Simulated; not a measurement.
## Lattice dynamics of BN (F-43m)

Wanted: phonon frequencies of BN (F-43m) and what follows from them.

Method: DFT PBE, scalar-relativistic, plane waves, PAW.

**Measured values to reproduce.**

“Equation of state of cubic boron nitride at high pressures and temperatures” (2007, arxiv:cond-mat/0702656) reports for BN, zinc blende, by single-crystal x-ray diffraction (micron-sized single crystals selected from powder, 295 K): lattice constant a (a at ambient conditions) 3.6152 ± 0.0002 Å.

“Strong Confinment of optical fields using localised surface phonon polaritons in cubic Boron Nitride” (2018, arxiv:1812.11146) reports for BN, zinc blende (cubic), by Raman scattering, 488 nm excitation (commercial high-pressure high-temperature grown grain, about 200 um): Raman mode (TO phonon at Gamma) 1056 cm⁻¹.

### Step 1. The starting structure

It takes space group F-43m (No. 216, cubic). The conventional cell has a = 3.626 Å, b = 3.626 Å, c = 3.626 Å, α = 90.00°, β = 90.00°, γ = 90.00°. B has 4 N at 1.57 Å nearest. N has 4 B at 1.57 Å nearest. Farther neighbours and most contacts between anions are not listed.

### Step 2. Bringing the structure to rest

The cell and atoms are relaxed, since residual forces and stress would shift the frequencies.

Contents of input.yaml:

```yaml
crystal:
  lattice:
    - [0.0, 1.813001, 1.813001]
    - [1.813001, 0.0, 1.813001]
    - [1.813001, 1.813001, 0.0]
  atoms:
    - { symbol: B, position: [0.0, 0.0, 0.0] }
    - { symbol: "N", position: [0.75, 0.75, 0.75] }
kpoints:
  mp_grid: { grid: [10, 10, 10] }
hamiltonian:
  xc: pbe
scf:
  occupations: { method: gaussian, width: 0.02 }
output:
  forces: true
  stress: true
  eigenvalues: true
  write_density: true
  write_potential: true
  elf: true
  volumetric_format: npy
relax:
  adjacent_minimum: "off"
  f_tol: 0.005
  max_steps: 80
  cell: { stress_tol: 0.05 }
```

Launch:

```console
> dft run input.yaml --threads 4 --pin off --max-ram 7168MiB --backend cpu --events-out ev --progress --plain --runs-dir out
```

Numbers of over 12 decimals in the logs are rounded to 6 here.

The program printed:

```text
Engine: dft, aarch64-unknown-linux-gnu
Pseudopotentials: kind: paw
Pseudopotential: B, paw, valence charge 3, recommended cutoff 420 eV (normal), B.paw
Pseudopotential: N, paw, valence charge 5, recommended cutoff 420 eV (normal), N.paw
Functional definition: PBE
  parameter kappa = 0.804
  parameter beta = 0.066725
  exchange = pbe_x(kappa = kappa, mu = beta*pi^2/3)
  correlation = pbe_c(beta = beta)
Crystal: 2 atoms, lattice volume = 11.919 Å³
Basis set: ecut = 420 eV, 259 PW (Γ), exchange–correlation on 36×36×36 points (8 copies of the dense FFT grid, shifted against one another)
Bands: 8, of which v1, the nominal top of the filled ones, is band 4 counted from 1 (3 counted from 0)
Symmetry: 24 space group operations
Space group: F-43m (ITA 216), of the structure as read, at distance tolerance 2.3e-5 Å
k-points: 47 of 1000 (time reversal used)
Non-local potential: B, projectors of the file, l = 0: 2, l = 1: 2, l = 2: 1
Non-local potential: N, projectors of the file, l = 0: 2, l = 1: 2, l = 2: 1
PAW form: soft (Blöchl's): semilocal exchange-correlation on the pseudo side does not see the compensation charge
PAW one-centre angular grid: B, 110 points (default); XC on 64 Gauss nodes
PAW one-centre angular grid: N, 110 points (default); XC on 64 Gauss nodes
Initial density: superposition of atomic densities (neutral atoms: chi_scale 0, normalization atom), corrected by the library's trained network
Initial wavefunctions: pseudopotential atomic-orbital guess
Functional: x = pbe(κ = 0.804, μ = 0.219515), c = pbe(β = 0.066725)
SCF iter   1: F=—  HF=-542.275684 eV  |F-HF|=—  |Δ(HF+E_count)|=         —  Δρ=1.61e-3  dr2=1.68e-4  ethr=1.77e-3  ⟨swp⟩=4.9  Hψ=2434  notcnv=0
preconditioner: auto → none  [insulator: Δε(μ)=4.466 eV  Ē_g=19.881 eV  σ=0.020 eV  W_gap=1.00  n_scr=0 (ndim 8)  ℏωp=30.4 eV  f_vac=0.000  D(μ)=0.00/eV (n_scr^D=0)  ε∞_Penn≈3.3]
SCF iter   2: F=—  HF=-542.275816 eV  |F-HF|=—  |Δ(HF+E_count)|=   1.32e-4  Δρ=8.34e-4  dr2=2.35e-5  ethr=2.10e-6  ⟨swp⟩=2.1  Hψ=935  notcnv=0
SCF iter   3: F=—  HF=-542.275858 eV  |F-HF|=—  |Δ(HF+E_count)|=   4.29e-5  Δρ=3.67e-4  dr2=5.64e-6  ethr=2.94e-7  ⟨swp⟩=2.2  Hψ=543  notcnv=0
iter 4 did not close the SCF: its close was put off for the readings that it lacked (scf_convergence_deferred on its scf_iter line)
SCF iter   4: F=-542.275872 eV  HF=-542.275872 eV  |F-HF|=1.89e-8  |Δ(HF+E_count)|=   1.37e-5  Δρ=2.37e-5  dr2=2.10e-8  ethr=7.05e-8  ⟨swp⟩=2.3  Hψ=543  notcnv=0
iter 5 did not close the SCF: its close was put off for the readings that it lacked (scf_convergence_deferred on its scf_iter line)
SCF iter   5: F=-542.275872 eV  HF=-542.275872 eV  |F-HF|=5.16e-9  |Δ(HF+E_count)|=   1.88e-8  Δρ=8.26e-6  dr2=2.11e-9  ethr=2.63e-10  ⟨swp⟩=2.3  Hψ=502  notcnv=0
SCF iter   6: F=-542.275872 eV  HF=-542.275872 eV  |F-HF|=1.49e-11  |Δ(HF+E_count)|=   5.77e-9  Δρ=4.22e-7  dr2=9.44e-12  ethr=2.64e-11  ⟨swp⟩=4.1  Hψ=1668  notcnv=0
SCF 1 converged in 6 iterations: F = -542.275872 eV  dr2 = 9.44e-12
  greatest PAW one-centre occupation: 0.786 electrons in one spin orbital (limit 2), on the N atom at site 1 (counted from 0), in its partial waves of l = 0
relax step   1: F+E_penalty+E_count = -542.27587209 eV  Δ(F+E_penalty+E_count) = +0.000e0 eV  max|allowed force component| = 3.516e-16 eV/Å  Δτ_max = 0.0000 Å  P = -0.394 GPa  Ω = 11.919 Å³  (6 SCF iters, accepted)
Crystal: 2 atoms, lattice volume = 11.911 Å³
Initial density: handed on by an earlier stage of this run
Initial wavefunctions: those handed on with the density
iter 1 solved again at ethr=2.86e-8 eV; its pass at ethr=3.10e-3 eV (dr2=2.29e-6 eV) is discarded
SCF iter   1: F=—  HF=-542.275930 eV  |F-HF|=—  |Δ(HF+E_count)|=         —  Δρ=1.47e-4  dr2=2.22e-6  ethr=2.86e-8  ⟨swp⟩=1.0  Hψ=2657  notcnv=0
preconditioner: auto → none  [insulator: Δε(μ)=4.463 eV  Ē_g=19.888 eV  σ=0.020 eV  W_gap=1.00  n_scr=0 (ndim 8)  ℏωp=30.4 eV  f_vac=0.000  D(μ)=0.00/eV (n_scr^D=0)  ε∞_Penn≈3.3]
SCF iter   2: F=—  HF=-542.275933 eV  |F-HF|=—  |Δ(HF+E_count)|=   2.62e-6  Δρ=5.50e-5  dr2=2.72e-7  ethr=2.77e-8  ⟨swp⟩=2.5  Hψ=567  notcnv=0
SCF iter   3: F=-542.275932 eV  HF=-542.275932 eV  |F-HF|=7.86e-9  |Δ(HF+E_count)|=   4.98e-8  Δρ=1.91e-5  dr2=3.88e-8  ethr=2.50e-9  ⟨swp⟩=7.9  Hψ=2159  notcnv=0
SCF 2 converged in 3 iterations: F = -542.275932 eV  dr2 = 3.88e-8
relax step   2: F+E_penalty+E_count = -542.27593249 eV  Δ(F+E_penalty+E_count) = -6.040e-5 eV  max|allowed force component| = 1.018e-16 eV/Å  Δτ_max = 0.0000 Å  P = -0.164 GPa  Ω = 11.911 Å³  energy of the carried Pulay correction = +4.787e-5 eV  (3 SCF iters, dr2 threshold 2.00e-7 eV, accepted)
Crystal: 2 atoms, lattice volume = 11.906 Å³
iter 1 solved again at ethr=2.01e-8 eV; its pass at ethr=3.10e-3 eV (dr2=1.61e-6 eV) is discarded
SCF iter   1: F=—  HF=-542.275967 eV  |F-HF|=—  |Δ(HF+E_count)|=         —  Δρ=1.22e-4  dr2=1.57e-6  ethr=2.01e-8  ⟨swp⟩=1.0  Hψ=2657  notcnv=0
preconditioner: auto → none  [insulator: Δε(μ)=4.464 eV  Ē_g=19.895 eV  σ=0.020 eV  W_gap=1.00  n_scr=0 (ndim 8)  ℏωp=30.4 eV  f_vac=0.000  D(μ)=0.00/eV (n_scr^D=0)  ε∞_Penn≈3.3]
SCF iter   2: F=—  HF=-542.275969 eV  |F-HF|=—  |Δ(HF+E_count)|=   2.81e-6  Δρ=4.79e-5  dr2=2.02e-7  ethr=1.96e-8  ⟨swp⟩=2.3  Hψ=568  notcnv=0
SCF iter   3: F=-542.275969 eV  HF=-542.275969 eV  |F-HF|=4.87e-9  |Δ(HF+E_count)|=   2.76e-8  Δρ=1.67e-5  dr2=2.95e-8  ethr=8.43e-10  ⟨swp⟩=7.1  Hψ=1684  notcnv=0
SCF 3 converged in 3 iterations: F = -542.275969 eV  dr2 = 2.95e-8
relax step   3: F+E_penalty+E_count = -542.27596931 eV  Δ(F+E_penalty+E_count) = -3.682e-5 eV  max|allowed force component| = 1.295e-16 eV/Å  Δτ_max = 0.0000 Å  P = +0.001 GPa  Ω = 11.906 Å³  energy of the carried Pulay correction = +8.210e-5 eV  (3 SCF iters, dr2 threshold 6.75e-8 eV, accepted)
Initial wavefunctions: pseudopotential atomic-orbital guess (no wavefunctions were taken with the density)
iter 1 solved again at ethr=5.85e-9 eV; its pass at ethr=3.10e-3 eV (dr2=4.68e-7 eV) is discarded
SCF iter   1: F=—  HF=-542.275966 eV  |F-HF|=—  |Δ(HF+E_count)|=         —  Δρ=1.67e-5  dr2=2.93e-8  ethr=5.85e-9  ⟨swp⟩=3.0  Hψ=3630  notcnv=0
preconditioner: auto → none  [insulator: Δε(μ)=4.463 eV  Ē_g=19.894 eV  σ=0.020 eV  W_gap=1.00  n_scr=0 (ndim 8)  ℏωp=30.4 eV  f_vac=0.000  D(μ)=0.00/eV (n_scr^D=0)  ε∞_Penn≈3.3]
SCF iter   2: F=—  HF=-542.275969 eV  |F-HF|=—  |Δ(HF+E_count)|=   3.19e-6  Δρ=8.07e-6  dr2=4.81e-9  ethr=3.67e-10  ⟨swp⟩=2.0  Hψ=554  notcnv=0
SCF iter   3: F=—  HF=-542.275969 eV  |F-HF|=—  |Δ(HF+E_count)|=   1.40e-9  Δρ=2.98e-6  dr2=9.52e-10  ethr=6.01e-11  ⟨swp⟩=2.0  Hψ=553  notcnv=0
SCF iter   4: F=-542.275969 eV  HF=-542.275969 eV  |F-HF|=1.25e-11  |Δ(HF+E_count)|=  1.11e-11  Δρ=5.66e-7  dr2=1.29e-11  ethr=1.00e-12  ⟨swp⟩=4.0  Hψ=1626  notcnv=0
SCF 4 converged in 4 iterations: F = -542.275969 eV  dr2 = 1.29e-11
relax step   4: F+E_penalty+E_count = -542.27596931 eV  Δ(F+E_penalty+E_count) = -5.332e-9 eV  max|allowed force component| = 1.342e-16 eV/Å  Δτ_max = 0.0000 Å  P = -0.007 GPa  Ω = 11.906 Å³  stress off target by 6.54e-3 GPa  SCF on the basis re-selected at this cell (its energy is not comparable with the rows above)  (4 SCF iters)
basis re-selected at this cell: Δ(F+E_penalty+E_count) = -5.332e-9 eV, ΔP = -0.008 GPa vs the last step (what re-selecting the basis moved, of the pressure what is left beyond the Pulay correction that the steps carried, after the strain that the cell walked since its last selection, with what the two solves' SCF thresholds leave and, on support functions, any second-order correction that the steps lacked; it is no m [...]
SCF converged after 4 iterations
Free energy (F): -542.275969 eV
Harris-Foulkes:  -542.275969 eV  (|F-HF|=1.25e-11)
Internal energy: -542.275969 eV  (E = F + TS)
E sigma→0 (E₀):  -542.275969 eV
Fermi energy:    13.281495 eV
--- Per-component energies (eV) ---
  E_band       = 25.730360
  E_kinetic    = 185.137874
  E_local      = -176.095569  (includes V_loc(G=0)·N_el)
  E_nonlocal   = 56.518070
  E_hartree    = 49.318303
  E_xc         = -93.328708
  E_vxc        = -116.075547  (∫ρ·V_xc dr)
  E_paw        = -206.405185  (= ΣΔE_a)
  E_vpaw       = -22.391190  (= ΣTr[D̂ρ^β])
  E_aug_tail   = 0.000103  (compensation charges beyond the density's cutoff)
  E_ewald      = -357.420858
  E_smearing   = -0.000000  (= −TS)
  E_closure    = 0.000000  (closes the sum)
  Σ components = -542.275969   (vs F -542.275969, Δ=0.00e0)
--- Forces (eV/Å), atoms counted from 1 ---
  atom   1  B     -0.00000000     0.00000000     0.00000000
  atom   2  N      0.00000000    -0.00000000     0.00000000
  max |Σ_I F_I| component: 1.76e-16 eV/Å
--- Stress (GPa, compression-positive) ---
       -0.006542      -0.000000      -0.000000
       -0.000000      -0.006542      -0.000000
       -0.000000      -0.000000      -0.006542
  P = ⅓ Tr σ = -0.0065 GPa (-0.065 kbar)
--- Band table (eV; the first three rows and the last of 47) ---
  k-point 0: bands = ["-9.0902", "11.0501", "11.0501", "11.0501", "19.8422", "19.8422", "19.8422", "21.2412"]
  k-point 1: bands = ["-8.8485", "9.7890", "10.7991", "10.7991", "20.0925", "20.2222", "20.2222", "22.0508"]
  k-point 2: bands = ["-8.1376", "7.0894", "10.2333", "10.2333", "20.4381", "21.0104", "21.0104", "23.7294"]
  k-point 46: bands = ["-3.2816", "3.1899", "4.5180", "4.7357", "19.7859", "24.0024", "25.0681", "26.9690"]
--- Relaxed structure (3 steps of the walk, 3 accepted, 1 SCFs on fresh bases) ---
  F+E_penalty+E_count = -542.27596931 eV   max|allowed force component| = 1.342e-16 eV/Å   (the final SCF, on the basis selected at the relaxed cell)
  cell:  # Å, volume = 11.9062 Å³
    - [0, 1.812374, 1.812374]
    - [1.812374, 0, 1.812374]
    - [1.812374, 1.812374, 0]
  atoms:
    - { symbol: B, position: [0, 0, 0] }
    - { symbol: N, position: [0.75, 0.75, 0.75] }
```

Wall time 0.88 s (4 threads of Arm Neoverse V2, shared host); peak memory 0.27 GiB; 2.6 s of CPU time.

Little changed from the start: no atom moved by 0.005 Å and no cell edge by 0.1 %.

This step gave:

```yaml
pressure: -0.006542 GPa
gap_on_the_k_mesh: 4.463 eV
volume_per_atom: 5.953 Å³
direct_gap_on_mesh: 8.792 eV
```

ELF in the ac plane of a cell with a along [110], b along [-110] and c along [001] of the cube at fractional y = 0.000, with atoms of B and N within 0.2 Å of it. It is the smooth field of the valence electrons, not physical close to the nuclei.

Ten even steps from '0' (0.03) to '9' (0.88), each cell a mean:
```
12322311232231
32100133210013
11000011100001
00021000002100
01476200147620
14767621476762
37725853772585
49968964996896
05878720587872
```
Columns run along a (5.1 Å), rows up along c (3.6 Å), edges of the conventional cell, whose origin can differ from the input's. Atoms in or near the plane, at fractional coordinates: B at (0.50, 0.00), B at (0.00, 0.00), N at (0.75, 0.25), N at (0.25, 0.25).

Valence density in the ac plane of a cell with a along [110], b along [-110] and c along [001] of the cube at fractional y = 0.000, with atoms of B and N within 0.2 Å of it. It is the smooth field of the valence electrons, not physical close to the nuclei.

Values in e/Å³, 9 rows by 14 columns, each cell a mean:
```
0.5 0.5 0.3 0.2 0.3 0.4 0.6 0.5 0.5 0.3 0.2 0.3 0.4 0.6
0.5 0.4 0.2 0.1 0.1 0.3 0.5 0.5 0.4 0.2 0.1 0.1 0.3 0.5
0.3 0.2 0.1 0.1 0.1 0.2 0.2 0.3 0.2 0.1 0.1 0.1 0.2 0.2
0.1 0.1 0.2 0.2 0.2 0.1 0.1 0.1 0.1 0.2 0.2 0.2 0.1 0.1
0.1 0.2 0.5 0.8 0.7 0.3 0.1 0.1 0.2 0.5 0.8 0.7 0.3 0.1
0.2 0.5 1.5 2.6 2.1 0.8 0.3 0.2 0.5 1.5 2.6 2.1 0.8 0.3
0.4 0.9 2.6 3.6 3.3 1.5 0.5 0.4 0.9 2.6 3.6 3.3 1.5 0.5
0.7 1.1 2.1 2.9 2.6 1.5 0.8 0.7 1.1 2.1 2.9 2.6 1.5 0.8
0.4 0.8 0.9 1.0 0.9 0.9 0.6 0.4 0.8 0.9 1.0 0.9 0.9 0.6
```
Columns run along a (5.1 Å), rows up along c (3.6 Å), edges of the conventional cell, whose origin can differ from the input's. Atoms in or near the plane, at fractional coordinates: B at (0.50, 0.00), B at (0.00, 0.00), N at (0.75, 0.25), N at (0.25, 0.25).

Electrostatic potential energy in the ac plane of a cell with a along [110], b along [-110] and c along [001] of the cube at fractional y = 0.000, with atoms of B and N within 0.2 Å of it. With pseudopotentials it is smooth inside the atoms' cores, unlike the true potential.

Ten even steps from '0' (-53 eV) to '9' (14 eV), each cell a mean:
```
15899721589972
78999977899997
99999999999999
99999999999999
99989999998999
99634899963489
98301699830169
57524755752475
04888610488861
```
Columns run along a (5.1 Å; values clipped at the 3rd and 97th percentile), rows up along c (3.6 Å), edges of the conventional cell, whose origin can differ from the input's. Atoms in or near the plane, at fractional coordinates: B at (0.50, 0.00), B at (0.00, 0.00), N at (0.75, 0.25), N at (0.25, 0.25).

In this step the volume went from 5.96 to 5.95 Å³/atom.

### Step 3. Tight relaxation

Phonons need a cell at rest on their own settings, so the relaxation is repeated with tight tolerances on forces and stress, using the mesh and the filling of the phonon run that follows.

Contents of input.yaml:

```yaml
crystal:
  lattice:
    - [0.0, 1.8123739541, 1.8123739541]
    - [1.8123739541, 0.0, 1.8123739541]
    - [1.8123739541, 1.8123739541, 0.0]
  atoms:
    - { symbol: B, position: [0.0, 0.0, 0.0] }
    - { symbol: "N", position: [0.75, 0.75, 0.75] }
kpoints:
  mp_grid: { grid: [10, 10, 10] }
hamiltonian:
  xc: pbe
scf:
  occupations: { method: fixed }
output:
  forces: true
  stress: true
  eigenvalues: true
relax:
  adjacent_minimum: "off"
  f_tol: 0.001
  max_steps: 60
  cell: { stress_tol: 0.01 }
```

The program printed:

```text
[...]
Crystal: 2 atoms, lattice volume = 11.906 Å³
Basis set: ecut = 420 eV, 259 PW (Γ), exchange–correlation on 36×36×36 points (8 copies of the dense FFT grid, shifted against one another)
Bands: 8, of which v1, the nominal top of the filled ones, is band 4 counted from 1 (3 counted from 0)
Symmetry: 24 space group operations
[...]
k-points: 47 of 1000 (time reversal used)
[...]
P = ⅓ Tr σ = -0.0066 GPa (-0.066 kbar)
--- Band table (eV; the first three rows and the last of 47) ---
[...]
--- Relaxed structure (1 steps of the walk, 1 accepted, 1 SCFs on fresh bases) ---
[...]
cell:  # Å, volume = 11.9062 Å³
    - [0.0, 1.8123739541, 1.8123739541]
    - [1.8123739541, 0.0, 1.8123739541]
    - [1.8123739541, 1.8123739541, 0.0]
  atoms:
    - { symbol: B, position: [0.0, 0.0, 0.0] }
    - { symbol: N, position: [0.750000, 0.750000, 0.750000] }
[key lines of the parts left out:]
SCF converged after 4 iterations
Free energy (F): -542.275969 eV
Fermi energy:    11.050095 eV
```

Wall time 0.47 s (4 threads); peak memory 0.26 GiB.

Little changed from the start: no atom moved by 0.005 Å and no cell edge by 0.1 %.

This step gave:

| Item | Value |
| --- | --- |
| pressure | -0.006603 GPa |

The forces vanish by symmetry and the pressure is -0.007 GPa, within the tolerances set. The cell now holds 5.95 Å³/atom.

### Step 4. Zone-centre response

The zone centre is the only wavevector solved here; it holds the modes that light can see, as far as symmetry allows. No field response is asked.

input.yaml, the sections that differ from step 3:

```yaml
output:
  eigenvalues: true
phonons:
  method: dfpt
# crystal, kpoints, hamiltonian, scf: as in step 3
# relax: removed
```

The program printed:

```text
zone centre: on kpoints.mp_grid the ground state, and the responses unless they are solved on pairs of k-points, stand on 102 of the mesh's 1000 k-points, reduced under 8 symmetry operations, with k and −k counted as one. Each operation leaves every solved displacement unchanged or reverses it
[...]
Crystal: 2 atoms, lattice volume = 11.906 Å³
Basis set: ecut = 420 eV, 259 PW (Γ), exchange–correlation on 36×36×36 points (8 copies of the dense FFT grid, shifted against one another)
Bands: 8, of which v1, the nominal top of the filled ones, is band 4 counted from 1 (3 counted from 0)
Symmetry: 24 space group operations
k-points: 102 of 1000 (irreducible under 8 space group operations, time reversal used)
[...]
SCF iter   1: F=—  HF=-542.275813 eV  |F-HF|=—  |Δ(HF+E_count)|=         —  Δρ=1.61e-3  dr2=1.67e-4  ethr=1.77e-3  ⟨swp⟩=3.9  Hψ=4645  notcnv=0  defer=171
[...]
SCF iter   6: F=-542.275969 eV  HF=-542.275969 eV  |F-HF|=1.94e-11  |Δ(HF+E_count)|=   4.26e-9  Δρ=5.79e-7  dr2=2.25e-11  ethr=1.25e-12  ⟨swp⟩=6.9  Hψ=4309  notcnv=0
SCF 1 converged in 6 iterations: F = -542.275969 eV  dr2 = 2.25e-11
[...]
DFPT response loops at Γ: preconditioner auto → none (the input reference at scf.mixing.eps_inf says where Resta's filter doesn't serve); β = 0.50; Broyden in place of MSR1
SCF converged after 6 iterations
Free energy (F): -542.275969 eV
[...]
Internal energy: -542.275969 eV  (E = F + TS)
E sigma→0 (E₀):  -542.275969 eV
Fermi energy:    11.050093 eV
[...]
--- Band table (eV; the first three rows and the last of 102) ---
[...]
--- Phonons (Γ-DFPT): 2 representative perturbations + reference, on 102 of 1000 k-points (Σ response iterations 6) ---
  k mesh reduced under 8 symmetry operations, with k and −k counted as one. Each operation leaves every solved displacement unchanged or reverses it
  ASR residual: 2.257e-4 → 0.000e0 eV/Å²; symmetrization residual: 7.502e-7 eV/Å²
  ASR residual per site (eV/Å²): 8.07e-5 2.26e-4
  Γ frequencies (cm⁻¹): 0.00 0.00 0.00 1026.49 1026.49 1026.49
  non-analytic LO–TO correction: not included (Born effective charges unavailable; polar crystals: no LO–TO splitting at Γ)
```

Elapsed: 0.86 s, on 4 threads; peak memory 0.29 GiB.

In the SCF lines HF is the Harris–Foulkes energy and dr2 the Hartree energy of the density residual, in eV; the loop may stop once dr2 is under the threshold and the program's other checks hold. Hψ counts applications of the Hamiltonian.

This step gave:

| Item | Value |
| --- | --- |
| sum-rule residual before enforcement | 2.26e-4 eV/Å² |
| point group | -43m |
| highest optical mode at the zone centre (no LO-TO term) | 1026 cm⁻¹ |
| lowest optical zone-centre mode | 1026 cm⁻¹ |

Without the LO-TO term. Patterns of degenerate modes are one choice out of their space. The modes at Γ (shares of kinetic energy by element, %):

```
mode  frequency (cm⁻¹)  symmetry  B %  N %
   1               0.0  acoustic   44   56
   2               0.0  acoustic   44   56
   3               0.0  acoustic   44   56
   4            1026.5        T2   56   44
   5            1026.5        T2   56   44
   6            1026.5        T2   56   44
```

Displacements in mode 4 (1026.5 cm⁻¹), the largest set to 1:
```
B1   1.00  0.00  0.00
N2  -0.77  0.00  0.00
```

Before it was imposed, the acoustic sum rule was missed by 2.3e-4 eV/Å². Small misses are needed for a sound result but don't prove that mesh and cutoff are converged. The lowest optical mode is real, 1026 cm⁻¹.

### Step 5. Outcome

| Item | Value |
| --- | --- |
| space group after relaxation (within 0.01 Å) | F-43m |
| volume per atom | 5.95 Å³ |
| gap on the k-mesh | 4.46 eV |
| highest optical mode at the zone centre (no LO-TO term) | 1026 cm⁻¹ |
| lowest optical zone-centre mode | 1026 cm⁻¹ |
| imaginary modes at Γ (the only wavevector solved) | none |

The structure is stable against zone-centre distortions, since no mode there is imaginary; other wavevectors were not solved, so zone-boundary instabilities are untested. Without the field, the optical modes at Γ form one degenerate level at 1026 cm⁻¹. No dispersion was computed. These are harmonic frequencies at zero temperature: anharmonic shifts, linewidths and thermal expansion are left out.

Calculation against experiment:

| quantity | measured | PBE, PAW |
| --- | --- | --- |
| lattice constant a (Å) | 3.6152 | 3.625 (+0.3 %) |
| Raman mode, TO phonon at Gamma (cm⁻¹) | 1056 | 1026 (-2.8 %) |

Measured values from arxiv:cond-mat/0702656 (2007) and arxiv:1812.11146 (2018).

**Verdict.** The lattice constant a is off by +0.3 %: good agreement. The Raman mode is off by -2.8 %: good agreement. The grades are ours: good and fair within 0.7 and 1.5 % for the lattice constant a and 3 and 7 % for the Raman mode. For lattice constants and Raman mode the calculation has a static lattice, without zero-point motion or thermal expansion (measured at up to 295 K).

[Logs are printed without paths, hosts, clocks, repeated set-up lines and the standing remarks that a program may print on its own settings, such as how far it seeks lower states.]

[Hosts, paths, dates, database ids (printed as entryN), source tags and the programs' standing remarks are cut or masked in the printed files.]
